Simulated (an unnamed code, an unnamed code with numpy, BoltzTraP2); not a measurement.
## Strain and the band edges of AlGaN2

Aim: how do the band edges of AlGaN2 move and split under small strains? The cell was relaxed beforehand at this level; its volume lies 2.5 % under that of the starting entry.

Main program and level: unnamed code; DFT LDA, scalar-relativistic, plane waves, PAW.

## Step 1: The structure

It takes space group P3m1 (No. 156, trigonal). The conventional cell has a = 3.119 Å, b = 3.119 Å, c = 5.053 Å, α = 90.00°, β = 90.00°, γ = 120.00°. Nearest to Al lie 4 N at 1.88 to 1.89 Å. Nearest to Ga lie 4 N at 1.92 to 1.94 Å. N has 3 Al at 1.89 Å and 1 Ga at 1.94 Å nearest. N has 1 Al at 1.88 Å and 3 Ga at 1.92 Å nearest. Farther neighbours and most contacts between anions are not listed.

As a file:

```cif
data_structure
_symmetry_space_group_name_H-M 'P 1'
_symmetry_Int_Tables_number 1
_cell_length_a 3.1192
_cell_length_b 3.1192
_cell_length_c 5.0529
_cell_angle_alpha 90.000
_cell_angle_beta 90.000
_cell_angle_gamma 120.000
_cell_volume 42.57
loop_
_atom_site_label
_atom_site_type_symbol
_atom_site_fract_x
_atom_site_fract_y
_atom_site_fract_z
_atom_site_occupancy
Al1 Al 0.00000 0.00000 0.99950 1
Ga2 Ga 0.66667 0.33333 0.49718 1
N3 N 0.66667 0.33333 0.11286 1
N4 N 0.00000 0.00000 0.62686 1
```

## Step 2: Tight relaxation

The runs that follow take small differences, which need a base closer to rest than an ordinary relaxation gives.

input.yaml reads:

```yaml
crystal:
  lattice:
    - [3.119159817, -2.863e-07, 0.0]
    - [-1.5595796606, 2.7012717831, 0.0]
    - [0.0, 0.0, 5.0528881864]
  atoms:
    - { symbol: Al, position: [0.0, 0.0, 0.9994966675] }
    - { symbol: Ga, position: [0.6666666667, 0.3333333333, 0.4971774587] }
    - { symbol: "N", position: [0.6666666667, 0.3333333333, 0.1128620021] }
    - { symbol: "N", position: [0.0, 0.0, 0.6268638718] }
kpoints:
  mp_grid: { grid: [9, 9, 6] }
hamiltonian:
  xc: lda
scf:
  occupations: { method: fixed }
output:
  forces: true
  stress: true
  eigenvalues: true
relax:
  adjacent_minimum: "off"
  f_tol: 0.001
  max_steps: 60
  cell: { stress_tol: 0.01 }
```

Command:

```sh
dft run input.yaml --threads 2 --pin off --max-ram 5120MiB --backend cpu --events-out ev --progress --plain --runs-dir out
```

Numbers of over 12 decimals in the logs are rounded to 6 here.

What it wrote:

```text
Engine: dft, aarch64-unknown-linux-gnu
Pseudopotentials: kind: paw
Pseudopotential: Al, paw, valence charge 3, recommended cutoff 420 eV (normal), Al.paw
Pseudopotential: Ga, paw, valence charge 13, recommended cutoff 420 eV (normal), Ga.paw
Pseudopotential: N, paw, valence charge 5, recommended cutoff 420 eV (normal), N.paw
Functional definition: SPW92
  exchange = slater_x
  correlation = pw_c
[...]
cell:  # Å, volume = 42.5740 Å³
    - [3.119154, -2.8627460094341317e-7, 0]
    - [-1.559577, 2.701267, 0]
    - [0, 0, 5.052899]
  atoms:
    - { symbol: Al, position: [-2.7755398570111133e-17, 0, 0.999494] }
    - { symbol: Ga, position: [0.666667, 0.333333, 0.497181] }
    - { symbol: N, position: [0.666667, 0.333333, 0.112868] }
    - { symbol: N, position: [-2.7755228064420175e-17, 0, 0.626858] }
[key lines of the parts left out:]
SCF converged after 4 iterations
Free energy (F): -4971.921736 eV
Fermi energy:    8.549089 eV
P = ⅓ Tr σ = -0.0003 GPa (-0.003 kbar)
```

Wall time 6.8 s (2 threads of Arm Neoverse V2, shared host); peak memory 0.35 GiB; 13 s of CPU time.

Little changed from the start: no atom moved by 0.005 Å and no cell edge by 0.1 %.

This step gave:

* free energy: -4971.9217 eV
* pressure: -2.60e-4 GPa
* energy per atom: -1242.9804 eV
* volume per atom: 10.64 Å³
* VBM k: 0, 0, 0
* CBM k: 0, 0, 0
* gap on the ground-state mesh: 3.086 eV
* direct gap on the ground-state mesh: 3.086 eV

## Step 3: Curvature at the band edges

Central differences along 13 directions give the curvature at each extremum. Two step lengths are used, which the caption names.

input.yaml reads:

```yaml
crystal:
  lattice:
    - [3.1191540341, -2.863e-07, 0.0]
    - [-1.5595767691, 2.701266775, 0.0]
    - [0.0, 0.0, 5.0528985471]
  atoms:
    - { symbol: Al, position: [0.0, 0.0, 0.9994937143] }
    - { symbol: Ga, position: [0.6666666667, 0.3333333333, 0.4971805413] }
    - { symbol: "N", position: [0.6666666667, 0.3333333333, 0.11286767] }
    - { symbol: "N", position: [0.0, 0.0, 0.6268580745] }
kpoints:
  mp_grid: { grid: [9, 9, 6] }
hamiltonian:
  xc: lda
scf:
  occupations: { method: gaussian, width: 0.01 }
  n_extra_bands: 10
output:
  eigenvalues: true
  eigenstates:
    kpoints:
      - [0.0, 0.0, 0.0]
      - [0.00397143, -0.001985715, 0.0]
      - [0.0, 0.00343936, 0.0]
      - [0.0, 0.0, 0.00643355]
      - [0.002808225, 0.001027882, 0.0]
      - [0.002808226, -0.003836107, 0.0]
      - [0.002808225, -0.001404112, 0.004549207]
      - [0.002808225, -0.001404112, -0.004549207]
      [... 98 more points cut here ...]
checkpoint:
  read: start.run
  write: ck
  compress: false
  write_wavefunctions: false
  write_every: 100000
```

What it wrote:

```text
[...]
Crystal: 4 atoms, lattice volume = 42.574 Å³
Basis set: ecut = 420 eV, 833 PW (Γ)
Bands: 23, of which v1, the nominal top of the filled ones, is band 13 counted from 1 (12 counted from 0)
Symmetry: 6 space group operations
[...]
k-points: 62 of 486 (time reversal used)
[...]
--- Band table (eV; the first three rows and the last of 62) ---
  k-point 0: bands = [... 9 lower, 7.4131, 8.4352, 8.5491, 8.5491, 11.6354, 14.1899, 18.3130, 19.0889, ... 6 higher]
  k-point 1: bands = [... 9 lower, 7.4557, 7.7869, 8.5029, 8.5029, 12.1630, 14.2590, 18.1359, 19.0619, ... 6 higher]
  k-point 2: bands = [... 9 lower, 7.5559, 7.5559, 8.3965, 8.3965, 13.0803, 14.3720, 17.7633, 18.6483, ... 6 higher]
  k-point 61: bands = [... 9 lower, 4.1737, 4.4813, 7.2255, 7.4010, 15.2053, 15.4279, 15.8486, 16.1903, ... 6 higher]
[key lines of the parts left out:]
SCF converged after 6 iterations
Free energy (F): -4971.921736 eV
Fermi energy:    10.092232 eV
```

Wall time 5.9 s (2 threads); peak memory 0.35 GiB; 11 s of CPU time.

This step gave:

```
gap                             : 3.086 eV
least direct gap at the extrema : 3.086 eV
```

Principal masses from central differences at 0.008 and 0.03 1/Å; none where several bands meet, where no mass tensor could be fitted or where the gap at the point is too small for a parabola. Band extrema:

```tsv
band	point	k1	k2	k3	valleys in the zone	degeneracy	E - E_VBM (eV)	direct gap there (eV)	m1 (m_e)	m2 (m_e)	m3 (m_e)	DOS mass of one valley (m_e)	conductivity mass (m_e)	non-parabolicity (1/eV)
conduction	Γ	0	0	0	1	1	3.086	3.086	0.25	0.25	0.252	0.251	0.251	-
valence	Γ	0	0	0	1	2	0	3.086	-	-	-	-	-	-
```

The refined gap is 3.086 eV, within a few meV of the value on the ground-state mesh.

## Step 4: Strained cell: uniform, +0.5 %

Uniform scaling of the cell gives the volume potentials and the stiffness against it.

The cell differs from the one that the last finished run ended in (a 3.119 → 3.135 Å, b 3.119 → 3.135 Å, c 5.053 → 5.078 Å).

input.yaml reads:

```yaml
crystal:
  lattice:
    - [3.1347498043, -2.877e-07, 0.0]
    - [-1.567374653, 2.7147731088, 0.0]
    - [0.0, 0.0, 5.0781630399]
  atoms:
    - { symbol: Al, position: [0.0, 0.0, 0.9994937143] }
    - { symbol: Ga, position: [0.6666666667, 0.3333333333, 0.4971805413] }
    - { symbol: "N", position: [0.6666666667, 0.3333333333, 0.11286767] }
    - { symbol: "N", position: [0.0, 0.0, 0.6268580745] }
kpoints:
  mp_grid: { grid: [6, 6, 4] }
hamiltonian:
  xc: lda
scf:
  occupations: { method: gaussian, width: 0.01 }
  n_extra_bands: 8
output:
  forces: true
  stress: true
  eigenvalues: true
  eigenstates: { kpoints: [[0.0, 0.0, 0.0], [0.0, 0.0, 0.0]] }
  write_potential: true
  volumetric_format: npy
relax:
  adjacent_minimum: "off"
  f_tol: 0.002
  max_steps: 30
```

What it wrote:

```text
[...]
--- Relaxed structure (3 steps of the walk, 3 accepted, 0 SCFs on fresh bases) ---
  F+E_penalty+E_count = -4971.91291353 eV   max|allowed force component| = 4.314e-4 eV/Å
  atoms:
    - { symbol: Al, position: [-2.7764985427696874e-17, 0, 0.999433] }
    - { symbol: Ga, position: [0.666667, 0.333333, 0.497253] }
    - { symbol: N, position: [0.666667, 0.333333, 0.112902] }
    - { symbol: N, position: [-2.776270902252912e-17, 0, 0.626812] }
[key lines of the parts left out:]
SCF converged after 6 iterations
Free energy (F): -4971.912914 eV
Fermi energy:    9.834898 eV
P = ⅓ Tr σ = -3.0202 GPa (-30.202 kbar)
```

It took 4 s on 2 threads; peak memory 0.31 GiB.

Hardly anything moved in the relaxation; the energy changed by under 0.2 meV an atom.

A gap read on the k-mesh alone can miss the band edges.

From the run's Fermi level; bands 1 to 13 are filled. Levels at the listed points:

```tsv
k1	k2	k3	band 11 (eV)	band 12 (eV)	band 13 (eV)	band 14 (eV)	band 15 (eV)	band 16 (eV)
0	0	0	-1.595	-1.488	-1.488	1.488	4.043	8.179
0	0	0	-1.595	-1.488	-1.488	1.488	4.043	8.179
```

The pressure is -3.02 GPa.

## Step 5: Strained cell: uniform, -0.5 %

The opposite sign, so that central differences cancel the even orders.

The cell differs from the one that the last finished run ended in (a 3.135 → 3.104 Å, b 3.135 → 3.104 Å, c 5.078 → 5.028 Å).

Changes to input.yaml since step 4:

```diff
@@ -2,5 +2,5 @@
   lattice:
-    - [3.1347498043, -2.877e-07, 0.0]
-    - [-1.567374653, 2.7147731088, 0.0]
-    - [0.0, 0.0, 5.0781630399]
+    - [3.1035582639, -2.848e-07, 0.0]
+    - [-1.5517788853, 2.6877604411, 0.0]
+    - [0.0, 0.0, 5.0276340544]
   atoms:
```

What it wrote:

```text
[...]
Crystal: 4 atoms, lattice volume = 41.939 Å³
Basis set: ecut = 420 eV, 833 PW (Γ)
Bands: 21, of which v1, the nominal top of the filled ones, is band 13 counted from 1 (12 counted from 0)
[... 1 set-up line as in the run before ...]
[...]
k-points: 24 of 144 (time reversal used)
[...]
--- Relaxed structure (3 steps of the walk, 3 accepted, 0 SCFs on fresh bases) ---
  F+E_penalty+E_count = -4971.91269094 eV   max|allowed force component| = 1.240e-4 eV/Å
  atoms:
    - { symbol: Al, position: [-2.7751881442272222e-17, 0, 0.999555] }
    - { symbol: Ga, position: [0.666667, 0.333333, 0.497122] }
    - { symbol: N, position: [0.666667, 0.333333, 0.112809] }
    - { symbol: N, position: [-2.7752243062144488e-17, 0, 0.626914] }
[key lines of the parts left out:]
SCF converged after 6 iterations
Free energy (F): -4971.912691 eV
Fermi energy:    10.356914 eV
P = ⅓ Tr σ = 3.2017 GPa (32.017 kbar)
```

Run time: 3.5 s. Hardware: 2 threads; peak memory 0.31 GiB.

Hardly anything moved in the relaxation; the energy changed by under 0.2 meV an atom.

From the run's Fermi level; bands 1 to 13 are filled. Levels at the listed points:

```tsv
k1	k2	k3	band 11 (eV)	band 12 (eV)	band 13 (eV)	band 14 (eV)	band 15 (eV)	band 16 (eV)
0	0	0	-1.72	-1.598	-1.598	1.598	4.151	8.261
0	0	0	-1.72	-1.598	-1.598	1.598	4.151	8.261
```

The pressure is 3.20 GPa.

## Step 6: Strained cell: along x, +0.5 %

A stretch along x gives the potentials and stresses for that axis.

The cell differs from the one that the last finished run ended in (a 3.104 → 3.135 Å, b 3.104 → 3.123 Å, c 5.028 → 5.053 Å).

Changes to input.yaml since step 5:

```diff
@@ -2,5 +2,5 @@
   lattice:
-    - [3.1035582639, -2.848e-07, 0.0]
-    - [-1.5517788853, 2.6877604411, 0.0]
-    - [0.0, 0.0, 5.0276340544]
+    - [3.1347498043, -2.863e-07, 0.0]
+    - [-1.567374653, 2.701266775, 0.0]
+    - [0.0, 0.0, 5.0528985471]
   atoms:
```

What it wrote:

```text
[...]
--- Relaxed structure (5 steps of the walk, 5 accepted, 0 SCFs on fresh bases) ---
  F+E_penalty+E_count = -4971.91766775 eV   max|allowed force component| = 9.370e-4 eV/Å
  atoms:
    - { symbol: Al, position: [0.000129098, 0.000258196, 0.999680] }
    - { symbol: Ga, position: [0.666498, 0.332996, 0.497442] }
    - { symbol: N, position: [0.666196, 0.332391, 0.112664] }
    - { symbol: N, position: [0.000510501, 0.001021, 0.626614] }
[key lines of the parts left out:]
SCF converged after 6 iterations
Free energy (F): -4971.917668 eV
Fermi energy:    10.013128 eV
P = ⅓ Tr σ = -1.0492 GPa (-10.492 kbar)
```

Wall time 9.9 s (2 threads); peak memory 0.35 GiB; 19 s of CPU time.

No atom moved by 0.005 Å in the relaxation.

From the run's Fermi level; bands 1 to 13 are filled. Levels at the listed points:

```tsv
k1	k2	k3	band 11 (eV)	band 12 (eV)	band 13 (eV)	band 14 (eV)	band 15 (eV)	band 16 (eV)
0	0	0	-1.629	-1.553	-1.52	1.52	4.047	8.218
0	0	0	-1.629	-1.553	-1.52	1.52	4.047	8.218
```

## Step 7: Strained cell: along x, -0.5 %

The same strain reversed: the difference of the two runs gives the linear term.

The cell differs from the one that the last finished run ended in (a 3.135 → 3.104 Å, b 3.123 → 3.115 Å, γ 120.1 → 119.9°).

Changes to input.yaml since step 6:

```diff
@@ -2,4 +2,4 @@
   lattice:
-    - [3.1347498043, -2.863e-07, 0.0]
-    - [-1.567374653, 2.701266775, 0.0]
+    - [3.1035582639, -2.863e-07, 0.0]
+    - [-1.5517788853, 2.701266775, 0.0]
     - [0.0, 0.0, 5.0528985471]
```

What it wrote:

```text
[...]
Crystal: 4 atoms, lattice volume = 42.361 Å³
Basis set: ecut = 420 eV, 833 PW (Γ)
Bands: 21, of which v1, the nominal top of the filled ones, is band 13 counted from 1 (12 counted from 0)
Symmetry: 2 space group operations
[...]
k-points: 47 of 144 (time reversal used)
[...]
--- Relaxed structure (5 steps of the walk, 5 accepted, 0 SCFs on fresh bases) ---
  F+E_penalty+E_count = -4971.91767091 eV   max|allowed force component| = 9.035e-4 eV/Å
  atoms:
    - { symbol: Al, position: [-0.000136997, -0.000273994, 0.999307] }
    - { symbol: Ga, position: [0.666844, 0.333688, 0.496935] }
    - { symbol: N, position: [0.667140, 0.334279, 0.113053] }
    - { symbol: N, position: [-0.000513374, -0.00102675, 0.627106] }
[key lines of the parts left out:]
SCF converged after 6 iterations
Free energy (F): -4971.917671 eV
Fermi energy:    10.191312 eV
P = ⅓ Tr σ = 1.0427 GPa (10.427 kbar)
```

The job ended after 10 s (2 threads; peak memory 0.35 GiB; 19 s of CPU time).

Hardly anything moved in the relaxation; the energy changed by under 0.2 meV an atom.

From the run's Fermi level; bands 1 to 13 are filled. Levels at the listed points:

```tsv
k1	k2	k3	band 11 (eV)	band 12 (eV)	band 13 (eV)	band 14 (eV)	band 15 (eV)	band 16 (eV)
0	0	0	-1.702	-1.581	-1.548	1.548	4.129	8.205
0	0	0	-1.702	-1.581	-1.548	1.548	4.129	8.205
```

## Step 8: Strained cell: along z, +0.5 %

A stretch along z gives the potentials and stresses for that axis.

The cell differs from the one that the last finished run ended in (a 3.104 → 3.119 Å, c 5.053 → 5.078 Å; other edges change by under 0.2 %).

Changes to input.yaml since step 7:

```diff
@@ -2,5 +2,5 @@
   lattice:
-    - [3.1035582639, -2.863e-07, 0.0]
-    - [-1.5517788853, 2.701266775, 0.0]
-    - [0.0, 0.0, 5.0528985471]
+    - [3.1191540341, -2.863e-07, 0.0]
+    - [-1.5595767691, 2.701266775, 0.0]
+    - [0.0, 0.0, 5.0781630399]
   atoms:
```

What it wrote:

```text
[...]
Crystal: 4 atoms, lattice volume = 42.787 Å³
Basis set: ecut = 420 eV, 833 PW (Γ)
Bands: 21, of which v1, the nominal top of the filled ones, is band 13 counted from 1 (12 counted from 0)
[... 1 set-up line as in the run before ...]
[...]
k-points: 24 of 144 (time reversal used)
[...]
--- Relaxed structure (7 steps of the walk, 5 accepted, 0 SCFs on fresh bases) ---
  F+E_penalty+E_count = -4971.91748069 eV   max|allowed force component| = 1.566e-4 eV/Å
  atoms:
    - { symbol: Al, position: [-2.7690005555372864e-17, 0, 0.999071] }
    - { symbol: Ga, position: [0.666667, 0.333333, 0.496766] }
    - { symbol: N, position: [0.666667, 0.333333, 0.113292] }
    - { symbol: N, position: [-2.7819623013587604e-17, 0, 0.627271] }
[key lines of the parts left out:]
SCF converged after 6 iterations
Free energy (F): -4971.917481 eV
Fermi energy:    10.010767 eV
P = ⅓ Tr σ = -1.0229 GPa (-10.229 kbar)
```

It took 7.4 s on 2 threads; peak memory 0.32 GiB; 14 s of CPU time.

From the run's Fermi level; bands 1 to 13 are filled. Levels at the listed points:

```tsv
k1	k2	k3	band 11 (eV)	band 12 (eV)	band 13 (eV)	band 14 (eV)	band 15 (eV)	band 16 (eV)
0	0	0	-1.666	-1.515	-1.515	1.515	4.124	8.167
0	0	0	-1.666	-1.515	-1.515	1.515	4.124	8.167
```

## Step 9: Strained cell: along z, -0.5 %

The opposite sign, so that central differences cancel the even orders.

The cell differs from the one that the last finished run ended in (c 5.078 → 5.028 Å).

Changes to input.yaml since step 8:

```diff
@@ -4,3 +4,3 @@
     - [-1.5595767691, 2.701266775, 0.0]
-    - [0.0, 0.0, 5.0781630399]
+    - [0.0, 0.0, 5.0276340544]
   atoms:
```

What it wrote:

```text
[...]
Crystal: 4 atoms, lattice volume = 42.361 Å³
Basis set: ecut = 420 eV, 833 PW (Γ)
Bands: 21, of which v1, the nominal top of the filled ones, is band 13 counted from 1 (12 counted from 0)
[... 1 set-up line as in the run before ...]
[...]
k-points: 24 of 144 (time reversal used)
[...]
--- Relaxed structure (4 steps of the walk, 4 accepted, 0 SCFs on fresh bases) ---
  F+E_penalty+E_count = -4971.91784111 eV   max|allowed force component| = 2.335e-4 eV/Å
  atoms:
    - { symbol: Al, position: [-2.777100964162612e-17, 0, 0.999942] }
    - { symbol: Ga, position: [0.666667, 0.333333, 0.497644] }
    - { symbol: N, position: [0.666667, 0.333333, 0.112396] }
    - { symbol: N, position: [-2.774039474931976e-17, 0, 0.626417] }
[key lines of the parts left out:]
SCF converged after 6 iterations
Free energy (F): -4971.917841 eV
Fermi energy:    10.176788 eV
P = ⅓ Tr σ = 1.0165 GPa (10.165 kbar)
```

The job ended after 4.5 s (2 threads; peak memory 0.31 GiB).

From the run's Fermi level; bands 1 to 13 are filled. Levels at the listed points:

```tsv
k1	k2	k3	band 11 (eV)	band 12 (eV)	band 13 (eV)	band 14 (eV)	band 15 (eV)	band 16 (eV)
0	0	0	-1.647	-1.57	-1.57	1.57	4.069	8.274
0	0	0	-1.647	-1.57	-1.57	1.57	4.069	8.274
```

## Step 10: Deformation potentials

Levels of different cells share no zero. Differences between bands need none; single edges are taken against the potential at the nuclei.

This step: DFT LDA, scalar-relativistic, plane waves, PAW (unnamed code with numpy post-processing).

Numbers from this step:

```
modulus for uniform scaling (Voigt)     : 207.4 GPa
conduction volume potential             : -6.324 eV, from the electrostatic potential at the nuclei
valence volume potential                : 1.023 eV, from the electrostatic potential at the nuclei
longitudinal constants                  : 382, 382, 402.4 GPa, along x, y and z of the run's Cartesian frame, ions relaxed
effective acoustic potentials           : 6.59, 3.6 eV, electrons and holes, as the scattering model takes them: the volume part, with a shear part where a uniaxial potential or b and d were obtained; below cubic symmetry the r.m.s. over the strain directions that were run, each counted once
bulk modulus                            : 207.3 GPa
volume deformation potential of the gap : -7.347 eV, dE_gap/dlnV
pressure coefficient of the gap         : 35.8 meV/GPa
```

Central differences at +-0.005; hydro per unit volume strain; mean over a degenerate set; potential at the nuclei: smooth potential under a Gaussian of 0.2 Å, mean over atoms; neither reference gives absolute potentials. Deformation, by row:

```tsv
strain	band	point	kx (Å⁻¹)	ky (Å⁻¹)	kz (Å⁻¹)	dE/d(strain), from the electrostatic potential at the nuclei (eV)	the same from the deepest semicore band (eV)	lowest branch less the mean (eV)	highest branch less the mean (eV)
hydro	conduction	Γ	0	0	0	-6.324	-	-	-
hydro	valence	Γ	0	0	0	1.023	-	0	0
xx	conduction	Γ	0	0	0	-5.844	-	-	-
xx	valence	Γ	0	0	0	-0.363	-	-3.314	3.314
zz	conduction	Γ	0	0	0	-7.251	-	-	-
zz	valence	Γ	0	0	0	3.842	-	0	0
```

One per cent more volume, by uniform scaling, moves the gap of 3.09 eV by -73 meV.

## Step 11: Outcome

| Quantity | Value |
| --- | --- |
| modulus for uniform scaling (Voigt) | 207.4 GPa |
| conduction volume potential | -6.324 eV, from the electrostatic potential at the nuclei |
| valence volume potential | 1.023 eV, from the electrostatic potential at the nuclei |
| longitudinal constants | 382, 382, 402.4 GPa, along x, y and z of the run's Cartesian frame, ions relaxed |
| effective acoustic potentials | 6.59, 3.6 eV, electrons and holes, as the scattering model takes them: the volume part, with a shear part where a uniaxial potential or b and d were obtained; below cubic symmetry the r.m.s. over the strain directions that were run, each counted once |
| bulk modulus | 207.3 GPa |
| volume deformation potential of the gap | -7.347 eV, dE_gap/dlnV |
| pressure coefficient of the gap | 35.8 meV/GPa |

The gap changes by -7.35 eV per unit of uniform volume strain, and by 36 meV per GPa of hydrostatic pressure. Uniform shrinking of the cell opens the gap. Differences between bands need no reference. Shifts of a single edge depend on the reference, and the one used here is not absolute. Spin–orbit coupling is left out, which can shift and split bands of the heavier elements. Heavy hole masses rest on level differences of a few meV, which the changing plane-wave count disturbs at this cutoff; they can be off by a quarter.

[Launcher and loader lines and one remark on files are left out of these logs.]

[Logs are printed without paths, hosts, clocks, repeated set-up lines and the standing remarks that a program may print on its own settings, such as how far it seeks lower states.]

[Hosts, paths, dates, database ids (printed as entryN), source tags and the programs' standing remarks are cut or masked in the printed files.]
